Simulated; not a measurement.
# NaCl (Halite): the gap up the ladder of methods, part 2 of 2

What gap does each level of theory give for NaCl (Halite), and in what time?

Density functionals, hybrids and G0W0, plane waves, PAW. Known limits of the many-body steps: finite bands, screening cutoff and k mesh; no spin-orbit coupling in G0W0.

So far. Step 6 (DDH-PBE0 on the 4×4×4 mesh): Over mesh and listed points the gap is 8.489 eV, direct, at k = Γ. DDH-PBE0 against PBE0: 8.489 − 7.209 = +1.280 eV, with the same mesh, files and cutoff, and both edges at the same k points. Step 7 (G0W0@PBE, 6×6×6 mesh, 288 empty bands, screening to 200 …): Over 13 of 16 irreducible mesh points the G0W0 gap is 7.946 eV, direct, at k = Γ. The PBE gap of this run on the mesh is 5.107 eV.

In doubt: masses and optical values from hybrid runs of this build are listed as unsure (step 8), which bears on the screening that GW takes from such a start.

### 8. G0W0@HSE06, 6×6×6 mesh, 133 empty bands, screening to 120 eV

This step: G0W0 on HSE06, plane waves, PAW.

Contents of input.yaml:

```yaml
crystal:
  lattice:
    - [0.0, 2.82005, 2.82005]
    - [2.82005, 0.0, 2.82005]
    - [2.82005, 2.82005, 0.0]
  atoms:
    - { symbol: Na, position: [0.0, 0.0, 0.0] }
    - { symbol: Cl, position: [0.5, 0.5, 0.5] }
kpoints:
  mp_grid: { grid: [6, 6, 6] }
hamiltonian:
  xc: hse06
scf:
  occupations: { method: fixed }
gw:
  n_empty_bands: 133
  ecut_chi: 120
  qp_bands: [v2, c2]
  qp_kpoints: band_edges
  screening: { model: contour_deformation }
```

The run is started by

```console
dft run input.yaml --threads 3 --pin off --max-ram 92160MiB --backend cuda --events-out ev --progress --plain --runs-dir out --devices 1 --max-vram 13GiB
```

Numbers of over 12 decimals in the logs are rounded to 6 here.

Log:

```text
GPUs: using 1 of 1 available (devices: 1).
[...]
GPU FFT provider: cuFFT
GPU libraries: cuBLAS 13.8.2, cuFFT 12.4.0, cuSOLVER 12.3.4
Crystal: 2 atoms, lattice volume = 44.854 Å³
Basis set: ecut = 420 eV, 893 PW (Γ)
Bands: 12, of which v1, the nominal top of the filled ones, is band 8 counted from 1 (7 counted from 0)
Symmetry: 48 space group operations
[...]
k-points: 16 of 216
[...]
1     9      7.4197    -5.5347    -2.9926    -9.2836  0.8751     8.1792     8.1760  root
     1    10     11.8505    -3.5564    -3.1922    -7.6086  0.8689    12.7157    12.7105  root
[...]
13     7     -0.6815   -20.2447     2.1839   -16.6709  0.8261    -2.0881    -2.0713  root
    13     8     -0.3400   -20.5964     2.1363   -17.1100  0.8268    -1.7053    -1.6901  root
    13     9      9.9578    -5.5782    -3.1988    -9.6860  0.8670    10.8723    10.8667  root
    13    10     10.6732    -3.8086    -3.0737    -7.6940  0.8711    11.4892    11.4848  root
[key lines of the parts left out:]
Free energy (F): -2570.498161 eV
Fermi energy:    0.112477 eV
```

Run time: 39 s. Hardware: 1 × NVIDIA H100 80GB HBM3 (shared by 6 runs) with 3 threads of AMD EPYC 7R13 (Zen 3), shared host; peak memory 1.3 GiB; 43 s of CPU time.

This step gave:

```
bands summed                                    : 141
RPA ε∞ on this mesh (eigenvalues)               : 2.120, 2.120, 2.120
plane waves in the screening matrix             : 137
G0W0 gap over the corrected points              : 8.475 eV
k of the valence top                            : 0, 0, 0
k of the conduction bottom                      : 0, 0, 0
starting gap on the mesh                        : 6.481 eV
Z at the valence top                            : 0.8282
Z at the conduction bottom                      : 0.8795
least direct G0W0 gap over the corrected points : 8.475 eV
```

Over 13 of 16 irreducible mesh points the G0W0 gap is 8.475 eV, direct, at k = Γ. The HSE06 gap of this run on the mesh is 6.481 eV. The two states that bound the G0W0 gap lie that far apart at the start, so the correction of the gap is 8.475 − 6.481 = +1.994 eV. G0W0@HSE06 against G0W0@PBE with 141 bands (a further run, in the table below): 8.475 − 7.812 = +0.663 eV, with the same mesh, files and cutoffs, and both edges at the same k points.

### 9. G0W0@LDA, 6×6×6 mesh, 133 empty bands, screening to 120 eV

This step: G0W0 on LDA, plane waves, PAW.

Changes to input.yaml since step 8:

```diff
@@ -11,3 +11,3 @@
 hamiltonian:
-  xc: hse06
+  xc: lda
 scf:
```

Log:

```text
GPUs: using 1 of 1 available (devices: 1).
[...]
GPU FFT provider: cuFFT
GPU libraries: cuBLAS 13.8.2, cuFFT 12.4.0, cuSOLVER 12.3.4
Crystal: 2 atoms, lattice volume = 44.854 Å³
Basis set: ecut = 420 eV, 893 PW (Γ)
Bands: 12, of which v1, the nominal top of the filled ones, is band 8 counted from 1 (7 counted from 0)
Symmetry: 48 space group operations
[...]
k-points: 16 of 216
[...]
1    10     10.8222    -3.7197    -3.6547    -8.7572  0.8380    12.2275    12.2049  root
[...]
13     7      0.0805   -20.0759     2.6434   -15.6483  0.7886    -1.7486    -1.7037  root
    13     8      0.4187   -20.4785     2.5809   -16.1478  0.7898    -1.3718    -1.3310  root
    13     9      8.8571    -6.0563    -3.6191   -11.1469  0.8365    10.3517    10.3285  root
    13    10      9.6904    -4.0629    -3.4961    -8.8756  0.8413    11.0251    11.0069  root
[key lines of the parts left out:]
SCF converged after 7 iterations
Free energy (F): -2514.297937 eV
Fermi energy:    0.861087 eV
```

Run time: 34 s. Hardware: 1 × NVIDIA H100 80GB HBM3 (shared by 6 runs) with 3 threads; peak memory 1.1 GiB.

Numbers from this step:

```yaml
bands_summed: 141
rpa_eps_infinity_on_this_mesh_eigenvalues: 2.459, 2.459, 2.459
plane_waves_in_the_screening_matrix: 137
g0w0_gap_over_the_corrected_points: 7.631 eV
k_of_the_valence_top: 0, 0, 0
k_of_the_conduction_bottom: 0, 0, 0
starting_gap_on_the_mesh: 4.692 eV
z_at_the_valence_top: 0.7920
z_at_the_conduction_bottom: 0.8537
least_direct_g0w0_gap_over_the_corrected_points: 7.631 eV
```

Over 13 of 16 irreducible mesh points the G0W0 gap is 7.631 eV, direct, at k = Γ. The LDA gap of this run on the mesh is 4.692 eV. The two states that bound the G0W0 gap lie that far apart at the start, so the correction of the gap is 7.631 − 4.692 = +2.939 eV. G0W0@LDA against G0W0@HSE06 with 141 bands: 7.631 − 8.475 = −0.844 eV, with the same mesh, files and cutoffs, and both edges at the same k points.

### 10. The ladder

Each gap is the least one over the points named; times are wall times on shared hosts, not benchmarks. A G0W0 time includes the run's own self-consistent start. Runs with listed points see these and the mesh alone, so an edge that moves elsewhere is missed. Rows marked * are further runs, not shown as steps, whose inputs differ from the G0W0 step on the same start in the columns given; solver thresholds can differ too.

```
     level   mesh       files, cutoff  bands summed, screening                            points  gap (eV)  valence top  conduction bottom  least direct gap (eV)   time
       LDA  8×8×8  soft_2 PAW, 420 eV                        -            mesh and listed points     4.692            Γ                  Γ                  4.692   10 s
       PBE  8×8×8  soft_2 PAW, 420 eV                        -                     mesh and path     5.107            Γ                  Γ                  5.107    6 s
     HSE06  4×4×4  soft_2 PAW, 420 eV                        -            mesh and listed points     6.482            Γ                  Γ                  6.482  7.5 s
      PBE0  4×4×4  soft_2 PAW, 420 eV                        -            mesh and listed points     7.209            Γ                  Γ                  7.209  9.8 s
  DDH-PBE0  4×4×4  soft_2 PAW, 420 eV                        -            mesh and listed points     8.489            Γ                  Γ                  8.489   19 s
 G0W0@PBE*  6×6×6  soft_2 PAW, 420 eV                55, 60 eV  13 of 16 irreducible mesh points     7.601            Γ                  Γ                  7.601   13 s
 G0W0@PBE*  6×6×6  soft_2 PAW, 420 eV              141, 120 eV  13 of 16 irreducible mesh points     7.812            Γ                  Γ                  7.812   16 s
  G0W0@PBE  6×6×6  soft_2 PAW, 420 eV              296, 200 eV  13 of 16 irreducible mesh points     7.946            Γ                  Γ                  7.946   18 s
 G0W0@PBE*  4×4×4  soft_2 PAW, 420 eV              141, 120 eV    7 of 8 irreducible mesh points     7.824            Γ                  Γ                  7.824   13 s
G0W0@HSE06  6×6×6  soft_2 PAW, 420 eV              141, 120 eV  13 of 16 irreducible mesh points     8.475            Γ                  Γ                  8.475   39 s
  G0W0@LDA  6×6×6  soft_2 PAW, 420 eV              141, 120 eV  13 of 16 irreducible mesh points     7.631            Γ                  Γ                  7.631   34 s
```

### 11. What came out

| Property | Result |
| --- | --- |
| LDA, over mesh and listed points | 4.692 eV |
| PBE, over mesh and path | 5.107 eV |
| HSE06, over mesh and listed points | 6.482 eV |
| PBE0, over mesh and listed points | 7.209 eV |
| DDH-PBE0, over mesh and listed points | 8.489 eV |
| G0W0@PBE (296 bands, 6×6×6), over 13 of 16 irreducible mesh points | 7.946 eV |
| G0W0@HSE06, over 13 of 16 irreducible mesh points | 8.475 eV |
| G0W0@LDA, over 13 of 16 irreducible mesh points | 7.631 eV |
| known limits | finite bands, screening cutoff and k mesh; no spin-orbit coupling in G0W0 |

In words: The rows run from 4.692 eV (LDA) to 8.489 eV (DDH-PBE0). They differ in mesh, bands and screening cutoff of G0W0 and the points over which the gap was sought as well as in level, so only pairs that share these are like for like. PBE against LDA: 5.107 − 4.692 = +0.415 eV, with the same mesh, files and cutoff, and both edges at the same k points. PBE0 against HSE06: 7.209 − 6.482 = +0.727 eV, with the same mesh, files and cutoff, and both edges at the same k points. DDH-PBE0 against PBE0: 8.489 − 7.209 = +1.280 eV, with the same mesh, files and cutoff, and both edges at the same k points. G0W0@HSE06 against G0W0@PBE with 141 bands: 8.475 − 7.812 = +0.663 eV, with the same mesh, files and cutoffs, and both edges at the same k points. G0W0@LDA against G0W0@HSE06 with 141 bands: 7.631 − 8.475 = −0.844 eV, with the same mesh, files and cutoffs, and both edges at the same k points. The dielectric-dependent hybrid took 0.399 of exact exchange, against 0.25 in PBE0. G0W0@PBE (296 bands, 6×6×6) moves the gap of its own start on the mesh by 7.946 − 5.107 = +2.839 eV, between the same two levels. Both edges that PBE shows over mesh and path lie at k points where levels were corrected. Levels at other points were not corrected, so a lower G0W0 gap elsewhere in the zone is not ruled out. G0W0@HSE06 moves the gap of its own start on the mesh by 8.475 − 6.481 = +1.994 eV, between the same two levels. Both edges that HSE06 shows over mesh and listed points lie at k points where levels were corrected. Levels at other points were not corrected, so a lower G0W0 gap elsewhere in the zone is not ruled out. G0W0@LDA moves the gap of its own start on the mesh by 7.631 − 4.692 = +2.939 eV, between the same two levels. Both edges that LDA shows over mesh and listed points lie at k points where levels were corrected. Levels at other points were not corrected, so a lower G0W0 gap elsewhere in the zone is not ruled out. For G0W0@PBE: from 55 bands and 60 eV to 296 bands and 200 eV the gap moves by 7.946 − 7.601 = +0.345 eV (rung by rung 7.601, 7.812, 7.946 eV); bands and screening cutoff rise together, so their parts are not told apart. A line in one over the bands through the two highest rungs gives 7.946 + (7.946 − 7.812) × 141 / (296 − 141) = 8.068 eV, and through the pair below 7.812 + (7.812 − 7.601) × 55 / (141 − 55) = 7.947 eV. The two differ by 0.121 eV, not under the 0.030 eV asked, so the law does not hold well over these rungs and the limit is not known. The other G0W0 rows are shown at one basis each (141 bands), so their distance from the limit is not known here. With the 4×4×4 mesh in place of the 6×6×6 mesh and all else as in the G0W0@PBE row with 141 bands, the gap differs by 7.824 − 7.812 = +0.012 eV, and that of the start by 5.106 − 5.107 = −0.001 eV. The G0W0 runs are scalar-relativistic. G0W0@PBE runs of this series with other atomic data on the same mesh, not shown as steps, give 7.801 eV (hard PAW, 700 eV, 141 bands, screening to 120 eV; the table's row with the same empty bands and screening cutoff has 7.812 eV); where bands and cutoffs differ too, the part of the files is not isolated.

[Paths, hosts, dates, memory and timing lines, banners, echoed tables and standing remarks are left out of the program output.]

[Logs are printed without paths, hosts, clocks, repeated set-up lines and the standing remarks that a program may print on its own settings, such as how far it seeks lower states.]

[Runs of the session that timed out or met a known fault of the program may be left out.]

[Cells called generated may have been cut or substituted from an entry of the Crystallography Open Database or the Materials Project.]

[Hosts, paths, dates, database ids (printed as entryN), source tags and the programs' standing remarks are cut or masked in the printed files.]

[Where an RPA ε∞ is given, it is that of the G0W0 mesh and is not shown converged in it. Names of k-points follow the symmetry that the program found, which can be lower than the space group named. Band edges on a path are those of the sampled points; other points can move an edge, and change direct to indirect where valleys lie close.]

[Hybrid gaps are those of their k-mesh and are not shown converged in it.]
